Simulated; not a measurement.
# Bands by layer and vacuum level of four-layer SnO, part 3 of 3

How far below the vacuum do the levels of four-layer SnO lie, and where along the normal do they sit? Spin–orbit coupling is left out of the bands unless a step names it.

DFT, PBEsol, plane-wave PAW, default files, scalar-relativistic.

So far, work function, upper face (eV): step 3 (relaxation) 4.15; step 4 (layer-resolved bands, DOS and potential) 4.13; step 5 (a slab without images along the normal) 4.13.

## (6) Constant-energy maps (continued)

A(k, E = +0.00 eV), top over kx and ky. Zero: Fermi level; centre [0, 0, 0]; axes [1, 0, 0], [0, 1, 0].

Ten even steps from '_' (0.014 eV⁻¹) to '@' (0.613 eV⁻¹):
```
..--::::__________________________::::--..
--@@##%%__________________________%%%%@@--
::%%==@@__________________________@@==##::
::%%@@**__________________________**@@%%::
__________________________________________
__________________________________________
__________________________________________
________________..........________________
______________..--======--..______________
______________..==++++++==..______________
______________..==++++++==..______________
______________..==++++++==..______________
______________..--======--..______________
________________..........________________
__________________________________________
__________________________________________
__________________________________________
::%%@@**__________________________**@@%%::
::##==@@__________________________@@==%%::
--@@%%%%__________________________%%##@@--
..--::::__________________________::::--..
```
Columns: kx (Å⁻¹) from -1.01 to 1.01; rows upwards: ky (Å⁻¹) from -1.01 to 1.01.

A(k, E = -0.50 eV), top over kx and ky. Zero: Fermi level; centre [0, 0, 0]; axes [1, 0, 0], [0, 1, 0].

Values in eV⁻¹, 12 rows by 16 columns, each cell a mean:
```
0.060 0.081 0.070 0.045 0.032 0.026 0.027 0.027 0.027 0.027 0.026 0.032 0.045 0.070 0.081 0.060
0.070 0.108 0.087 0.047 0.029 0.025 0.026 0.027 0.027 0.026 0.025 0.029 0.047 0.087 0.108 0.071
0.048 0.055 0.051 0.041 0.035 0.032 0.032 0.034 0.034 0.032 0.032 0.035 0.041 0.051 0.055 0.048
0.031 0.028 0.029 0.036 0.054 0.099 0.182 0.231 0.230 0.181 0.099 0.054 0.036 0.029 0.028 0.031
0.027 0.025 0.026 0.034 0.120 0.411 0.633 0.690 0.690 0.633 0.412 0.120 0.034 0.026 0.025 0.027
0.027 0.027 0.027 0.035 0.180 0.704 0.457 0.387 0.387 0.457 0.705 0.181 0.035 0.027 0.027 0.027
0.027 0.027 0.027 0.035 0.181 0.705 0.457 0.387 0.387 0.457 0.704 0.180 0.035 0.027 0.027 0.027
0.027 0.025 0.026 0.034 0.120 0.412 0.633 0.690 0.690 0.633 0.411 0.120 0.034 0.026 0.025 0.027
0.031 0.028 0.029 0.036 0.054 0.099 0.181 0.230 0.231 0.182 0.099 0.054 0.036 0.029 0.028 0.031
0.048 0.055 0.051 0.041 0.035 0.032 0.032 0.034 0.034 0.032 0.032 0.035 0.041 0.051 0.055 0.048
0.071 0.108 0.087 0.047 0.029 0.025 0.026 0.027 0.027 0.026 0.025 0.029 0.047 0.087 0.108 0.070
0.060 0.081 0.070 0.045 0.032 0.026 0.027 0.027 0.027 0.027 0.026 0.032 0.045 0.070 0.081 0.060
```
Columns: kx (Å⁻¹) from -1.01 to 1.01; rows upwards: ky (Å⁻¹) from -1.01 to 1.01.

Levels are drawn here with a half width of 0.1 eV, so heights of A(k,E) don't compare between steps with other widths.

In the map at +0.00 eV the intensity peaks 1.07 Å⁻¹ from the map's centre (the map runs past the first zone), and 16 % of the points pass 30 % of that peak; the grid step of 0.10 Å⁻¹ is coarse against sharp contours.

## (7) Other settings

This step: DFT, PBEsol, plane-wave PAW, default files, scalar-relativistic; changed: magnetization = {"spin_polarized": true}, hamiltonian.pseudopotentials = {"kind": "paw", "source": "jth"}, kpoints.mp_grid.shift = [0.5, 0.5, 0.0].

Other settings are tried.

input.yaml reads:

```yaml
crystal:
  lattice:
    - [3.7690399993, -0.0006077052, 0.0]
    - [0.0006094672, 3.769039999, 0.0]
    - [0.0, 0.0, 32.6606438434]
  atoms:
    - { symbol: Sn, position: [0.2499392785, 0.2499392785, 0.7460808162] }
    - { symbol: O, position: [0.2499233734, 0.7499220174, 0.7103876996] }
    - { symbol: O, position: [0.7499220174, 0.2499233734, 0.7103876996] }
    - { symbol: Sn, position: [0.7499461518, 0.7499461518, 0.6746716593] }
    - { symbol: Sn, position: [0.2500334125, 0.2500334125, 0.6051717714] }
    - { symbol: O, position: [0.7500547286, 0.250056432, 0.5697988998] }
    - { symbol: O, position: [0.250056432, 0.7500547286, 0.5697988998] }
    - { symbol: Sn, position: [0.750019019, 0.750019019, 0.5343883538] }
    - { symbol: Sn, position: [0.249980981, 0.249980981, 0.4656116462] }
    - { symbol: O, position: [0.2499452714, 0.749943568, 0.4302011002] }
    - { symbol: O, position: [0.749943568, 0.2499452714, 0.4302011002] }
    - { symbol: Sn, position: [0.7499665875, 0.7499665875, 0.3948282286] }
    - { symbol: Sn, position: [0.2500538482, 0.2500538482, 0.3253283407] }
    - { symbol: O, position: [0.7500766266, 0.2500779826, 0.2896123004] }
    - { symbol: O, position: [0.2500779826, 0.7500766266, 0.2896123004] }
    - { symbol: Sn, position: [0.7500607215, 0.7500607215, 0.2539191838] }
kpoints:
  mp_grid: { grid: [10, 10, 1], shift: [0.5, 0.5, 0.0] }
scf:
  occupations: { method: fermi_dirac, width: 0.05 }
  n_extra_bands: 15
hamiltonian:
  xc: pbesol
  pseudopotentials: { kind: paw, source: jth }
output:
  forces: true
  write_potential: true
  volumetric_format: []
  dos:
    projected: true
    de: 0.05
    e_range: [-30, 12]
    method: { smearing: { sigma: 0.15, scheme: gaussian } }
magnetization:
  spin_polarized: true
```

Started as:

```sh
dft run input.yaml --threads 4 --pin off --max-ram 14336MiB --backend cpu --events-out ev --progress --plain --runs-dir out
```

The job ended after 0.03 s (4 threads of Arm Neoverse V1, shared host; peak memory 0.037 GiB).

The run ended with an error.

The program's message: “Error: inconsistent input (hamiltonian.pseudopotentials.source, hamiltonian.xc, hamiltonian.pseudopotentials.xc_functional): this build's library has no table of `source: jth` for `kind: paw` and the …”

## (8) Summary of results

```
work function : 4.13 eV
```

**Reading.** The Fermi level of four-layer SnO lies 4.13 eV below the vacuum. At 21.2 eV the valence spectrum has its highest listed peaks within 10.8 eV at 1.9 eV (O 2p), 3.1 eV (O 2p), 4.2 eV (O 2p), 5.5 eV (O 2p) and 8.8 eV (O 2p). At 1486.7 eV the valence spectrum has its highest listed peaks within 13 eV at 1.9 eV (Sn 5s), 2.6 eV (mixed, Sn 5s leading), 5.8 eV (mixed, Sn 5p leading), 6.2 eV (mixed, Sn 5p leading) and 8.7 eV (Sn 5s), and the deeper Sn 4d line at 21.6 eV is higher still (without the spin–orbit splitting that a measurement shows). The shell named is the one with most of the intensity, cross sections included, not always the one with most states there. With Coulomb interaction cut along the normal, the work function stays within 0.02 eV. The structure comes from a computed Materials Project entry, not from a measurement. Semilocal functionals put filled localised shells such as Sn 4d too near the top of the filled states. Spin–orbit coupling is left out, which matters for the heavy atoms here.

[Logs are printed without paths, hosts, clocks, repeated set-up lines and the standing remarks that a program may print on its own settings, such as how far it seeks lower states.]

[Hosts, paths, dates, database ids (printed as entryN), source tags and the programs' standing remarks are cut or masked in the printed files.]

[Maps of the electrostatic potential energy from the program leave out the sawtooth potential of an applied field or a dipole correction, so their vacuum need not be flat; work functions include it.]
